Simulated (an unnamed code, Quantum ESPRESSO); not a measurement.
## ScC (Fm-3m): zone-centre phonons

Which modes does ScC (Fm-3m) have at the zone centre?

Main program and level: Quantum ESPRESSO 7.5; DFT LDA, scalar-relativistic, plane waves, PseudoDojo norm-conserving pseudopotentials.

Report form: the programs' logs are mostly left out.

## 1. Set-up

The structure is cubic, space group Fm-3m (No. 225). Conventional cell: a = 4.686 Å, b = 4.686 Å, c = 4.686 Å, α = 90.00°, β = 90.00°, γ = 90.00°. Nearest to Sc lie 6 C at 2.34 Å. C has 6 Sc at 2.34 Å nearest. Farther neighbours are not listed.

As a file:

```
CELL_PARAMETERS angstrom
-2.34287 0.00000 2.34287
0.00000 2.34287 2.34287
-2.34287 2.34287 0.00000
ATOMIC_POSITIONS crystal
Sc 0.00000 0.00000 0.00000
C 0.50000 0.50000 0.50000
```

## 2. A first look

Before anything dear is run, a loose run with smearing shows whether this is a metal and how far the cell is from rest.

File probe.in:

```
&control
   calculation = 'scf'
   prefix = 'x'
   outdir = './tmp'
   pseudo_dir = './pseudo'
   tprnfor = .true.
   tstress = .true.
   verbosity = 'high'
/
&system
   ibrav = 2
   celldm(1) = 8.85477663
   nat = 2
   ntyp = 2
   ecutwfc = 82.0
   occupations = 'smearing'
   smearing = 'gaussian'
   degauss = 0.01
/
&electrons
   conv_thr = 1.0d-07
   mixing_beta = 0.7
   electron_maxstep = 100
/
ATOMIC_SPECIES
 Sc     44.9559  Sc.upf
 C      12.0110  C.upf
ATOMIC_POSITIONS crystal
 Sc     0.000000000   0.000000000   0.000000000
 C      0.500000000   0.500000000   0.500000000
K_POINTS automatic
 6 6 6 0 0 0
```

On the command line:

```
OMP_NUM_THREADS=1 mpirun -n 4 pw.x -nk 4 -in probe.in > probe.out
```

Hardware: 4 MPI ranks of Arm Neoverse V2, shared host.

This step gave:

```yaml
volume_per_atom: 12.86 Å³
pressure: -9.745 GPa
gap_on_the_k_mesh: 0 eV
```

No gap opens on this mesh, so smearing is kept; the start stands at -9.7 GPa.

## 3. Relaxation

The harmonic expansion starts where the forces on the atoms vanish, and stress shifts the frequencies, so cell and atoms are relaxed with tight thresholds.

File relax.in:

```
&control
   calculation = 'vc-relax'
   prefix = 'x'
   outdir = './tmp'
   pseudo_dir = './pseudo'
   tprnfor = .true.
   tstress = .true.
   forc_conv_thr = 2.0d-05
   etot_conv_thr = 1.0d-07
   nstep = 40
/
&system
   ibrav = 2
   celldm(1) = 8.85477663
   nat = 2
   ntyp = 2
   ecutwfc = 82.0
   occupations = 'smearing'
   smearing = 'mv'
   degauss = 0.02
/
&electrons
   conv_thr = 1.0d-11
   mixing_beta = 0.7
   electron_maxstep = 100
/
&ions
/
&cell
   press_conv_thr = 0.1
/
ATOMIC_SPECIES
 Sc     44.9559  Sc.upf
 C      12.0110  C.upf
ATOMIC_POSITIONS crystal
 Sc     0.000000000   0.000000000   0.000000000
 C      0.500000000   0.500000000   0.500000000
K_POINTS automatic
 12 12 12 0 0 0
```

On the command line:

```
OMP_NUM_THREADS=1 mpirun -n 4 pw.x -nk 4 -in relax.in > relax.out
```

Step by step:

| step | energy less that of the first step (eV) | largest force (eV/Å) | pressure (GPa) | volume (Å³) |
| --- | --- | --- | --- | --- |
| 1 | 0.0000 | 0.0000 | -9.52 | 25.72 |
| 2 | -0.0457 | 0.0000 | -2.09 | 24.49 |
| 3 | -0.0476 | 0.0000 | 0.20 | 24.17 |
| 4 | -0.0477 | 0.0000 | 0.00 | 24.19 |
| 5 | -0.0477 | 0.0000 | 0.00 | 24.19 |
| 6 | -0.0472 | 0.0000 | -0.04 | 24.19 |

| conventional cell, symmetrised | before | after | change |
| --- | --- | --- | --- |
| a (Å) | 4.686 | 4.591 | -2.0 % |
| b (Å) | 4.686 | 4.591 | -2.0 % |
| c (Å) | 4.686 | 4.591 | -2.0 % |
| volume (Å³/atom) | 12.86 | 12.10 | -5.9 % |

The relaxed structure:

```cif
data_structure
_symmetry_space_group_name_H-M 'P 1'
_symmetry_Int_Tables_number 1
_cell_length_a 3.2465
_cell_length_b 3.2465
_cell_length_c 3.2465
_cell_angle_alpha 60.000
_cell_angle_beta 60.000
_cell_angle_gamma 60.000
_cell_volume 24.19
loop_
_atom_site_label
_atom_site_type_symbol
_atom_site_fract_x
_atom_site_fract_y
_atom_site_fract_z
_atom_site_occupancy
Sc1 Sc 0.00000 0.00000 0.00000 1
C2 C 0.50000 0.50000 0.50000 1
```

The last row of the table of steps is pw.x's closing run on a basis chosen anew for the final cell, so its energy can jump.

Numbers from this step:

```
volume per atom : 12.10 Å³
pressure        : -0.04 GPa
```

The volume changes by -5.9 % from the cell with which this run began.

## 4. Self-consistent run for the response

Perturbation theory inherits every error of the wavefunctions, so the threshold is set near the limit of the arithmetic. Smearing stays on, as the first look found no gap above 0.3 eV.

File scf.in:

```
&control
   calculation = 'scf'
   prefix = 'x'
   outdir = './tmp'
   pseudo_dir = './pseudo'
   tprnfor = .true.
   tstress = .true.
/
&system
   ibrav = 2
   celldm(1) = 8.67608788
   nat = 2
   ntyp = 2
   ecutwfc = 82.0
   occupations = 'smearing'
   smearing = 'mv'
   degauss = 0.02
/
&electrons
   conv_thr = 1.0d-12
   mixing_beta = 0.7
   electron_maxstep = 100
/
ATOMIC_SPECIES
 Sc     44.9559  Sc.upf
 C      12.0110  C.upf
ATOMIC_POSITIONS crystal
 Sc     0.000000000   0.000000000   0.000000000
 C      0.500000000   0.500000000   0.500000000
K_POINTS automatic
 12 12 12 0 0 0
```

On the command line:

```
OMP_NUM_THREADS=1 mpirun -n 4 pw.x -nk 4 -in scf.in > scf.out
```

Hardware: 4 MPI ranks.

The cell stands at -0.04 GPa, close enough for phonons.

## 5. Linear response at Γ

At q = 0 one unit cell holds all displacements; symmetry groups them into irreducible representations that are solved one by one. With smeared occupations no response to a homogeneous field can be asked.

File ph.in:

```
phonons
&inputph
   prefix = 'x'
   outdir = './tmp'
   fildyn = 'g.dyn'
   tr2_ph = 1.0d-18
   alpha_mix(1) = 0.4
   nmix_ph = 8
/
0.000000000 0.000000000 0.000000000
```

On the command line:

```
OMP_NUM_THREADS=1 mpirun -n 4 ph.x -nk 4 -in ph.in > ph.out
```

This step gave:

| Property | Result |
| --- | --- |
| largest acoustic frequency at the zone centre before the sum rule | -0.97 cm⁻¹ |
| highest optical zone-centre mode (no LO-TO term) | 452.8 cm⁻¹ |
| lowest optical zone-centre mode | 452.8 cm⁻¹ |

The acoustic modes at Γ come out as far as 1.0 cm⁻¹ from zero, where they should vanish, a small numerical error.

## 6. Modes with the sum rule

A rigid shift of the crystal must cost nothing, but grids and finite bases break this; the acoustic sum rule is imposed before the matrix is diagonalised again.

File dynmat.in:

```
&input
   fildyn = 'g.dyn'
   asr = 'simple'
   fileig = 'dynmat.eig'
/
```

On the command line:

```
dynmat.x -in dynmat.in > dynmat.out
```

Unit eigenvectors of the mass-weighted matrix after the sum rule; no LO-TO term. Modes at Γ, with each element's share of the kinetic energy:

| mode | frequency (cm⁻¹) | symmetry | Sc % | C % |
| --- | --- | --- | --- | --- |
| 1 | 0.0 | acoustic | 79 | 21 |
| 2 | 0.0 | acoustic | 79 | 21 |
| 3 | 0.0 | acoustic | 79 | 21 |
| 4 | 452.8 | T1u | 21 | 79 |
| 5 | 452.8 | T1u | 21 | 79 |
| 6 | 452.8 | T1u | 21 | 79 |

Displacements in mode 6 (452.8 cm⁻¹), the largest set to 1:
```
Sc1 -0.27  0.00  0.00
C2   1.00  0.00  0.00
```

The rule moves no optical mode by more than 0.1 cm⁻¹.

## 7. Sum rules set otherwise: a sum rule for molecules or wires on a crystal

This rule also removes rotations, which suits molecules and not a crystal; it is tried to see the harm.

File dynmat.in:

```
&input
   fildyn = 'g.dyn'
   asr = 'zero-dim'
   fileig = 'dynmat.eig'
/
```

On the command line:

```
dynmat.x -in dynmat.in > dynmat.out
```

The run ended normally, but on settings that are not sound.

The fault: a sum rule for molecules or wires on a crystal; 2 optical modes are projected out to zero frequency, as if they were rotations.

For a crystal the rule has to be 'simple' or 'crystal'.

Zone-centre frequencies as printed; negative means imaginary. Modes:

| mode | frequency (cm⁻¹) |
| --- | --- |
| 1 | 0 |
| 2 | 0 |
| 3 | 0 |
| 4 | 0 |
| 5 | 0 |
| 6 | 452.8 |

## 8. Sum rules set otherwise (asr crystal)

The rule can be imposed in more than one way; the choices should agree where the raw error is small.

File dynmat.in:

```
&input
   fildyn = 'g.dyn'
   asr = 'crystal'
   fileig = 'dynmat.eig'
/
```

On the command line:

```
dynmat.x -in dynmat.in > dynmat.out
```

Zone-centre frequencies as printed; negative means imaginary. Modes:

| mode | frequency (cm⁻¹) |
| --- | --- |
| 1 | 0 |
| 2 | 0 |
| 3 | 0 |
| 4 | 452.8 |
| 5 | 452.8 |
| 6 | 452.8 |

Against the first rule no mode moves by more than 0.1 cm⁻¹.

## 9. The same in the unnamed code

A second program on the same cell, potentials, cutoff and meshes tests the implementation of the phonon response, not its convergence. Its k mesh is centred on Γ.

This step: DFT LDA, scalar-relativistic, plane waves, PseudoDojo norm-conserving pseudopotentials (unnamed code).

File input.yaml:

```yaml
crystal:
  lattice:
    - [-2.2955939917, 0.0, 2.2955939917]
    - [0.0, 2.2955939917, 2.2955939917]
    - [-2.2955939917, 2.2955939917, 0.0]
  atoms:
    - { symbol: Sc, position: [0.0, 0.0, 0.0] }
    - { symbol: C, position: [0.5, 0.5, 0.5] }
kpoints:
  mp_grid: { grid: [12, 12, 12] }
hamiltonian:
  xc: lda
  pseudopotentials: { kind: nc, accuracy: standard }
scf:
  occupations: { method: cold, width: 0.27211 }
output:
  eigenvalues: true
basis:
  ecutwfc: 1115.667
phonons:
  method: dfpt
```

On the command line:

```
dft run input.yaml --threads 4 --pin off --max-ram 8192MiB --backend cpu --events-out ev --progress --plain --runs-dir out
```

Elapsed: 9.9 s, on 4 threads; peak memory 0.66 GiB; 38 s of CPU time.

This step gave:

- sum-rule residual before enforcement: 2.39e-4 eV/Å²

## 10. Side by side: QE PseudoDojo and the unnamed code, PseudoDojo

Worked out from the results:

* root-mean-square difference: 0 cm⁻¹
* largest difference: 0 cm⁻¹

Frequencies side by side, by row:

| q (reciprocal lattice) | mode | QE PseudoDojo (cm⁻¹) | unnamed code, PseudoDojo (cm⁻¹) |
| --- | --- | --- | --- |
| 0 0 0 | 1 | 0 | 0 |
| 0 0 0 | 2 | 0 | 0 |
| 0 0 0 | 3 | 0 | 0 |
| 0 0 0 | 4 | 452.8 | 452.8 |
| 0 0 0 | 5 | 452.8 | 452.8 |
| 0 0 0 | 6 | 452.8 | 452.8 |

At the zone centre the largest difference (acoustic modes at Γ apart) is 0.002 % of the highest mode.

## 11. Summary of results

```json
{
  "space group after relaxation": "Fm-3m",
  "volume per atom": "12.1 Å³",
  "highest optical zone-centre mode (no LO-TO term)": "452.8 cm⁻¹",
  "imaginary optical modes at the zone centre (no q mesh in this session)": "none",
  "largest difference from the unnamed code, PseudoDojo": "0 cm⁻¹"
}
```

What this shows: At the LDA level the optical modes of ScC (Fm-3m) at the zone centre lie at 453 cm⁻¹. QE PseudoDojo and the unnamed code, PseudoDojo agree to 0.01 cm⁻¹ (0.002 % of the highest mode compared) on all solved modes but the acoustic ones at Γ, without the LO-TO term. These are harmonic frequencies at zero temperature: anharmonic shifts and linewidths and thermal expansion are left out. In a metal the frequencies hang on the k mesh and the smearing, most of all near Kohn anomalies. The runs are without spin polarisation, although the cell has an odd electron count or an open d or f shell, so a magnetic state was not tested. The structure comes from a database and need not be the phase that is stable at ambient conditions.

[Host names and launcher messages were left out of these logs when they were recorded.]

[Logs are printed without paths, hosts, clocks, repeated set-up lines and the standing remarks that a program may print on its own settings, such as how far it seeks lower states.]

[Hosts, paths, dates, database ids (printed as entryN), source tags and the programs' standing remarks are cut or masked in the printed files.]
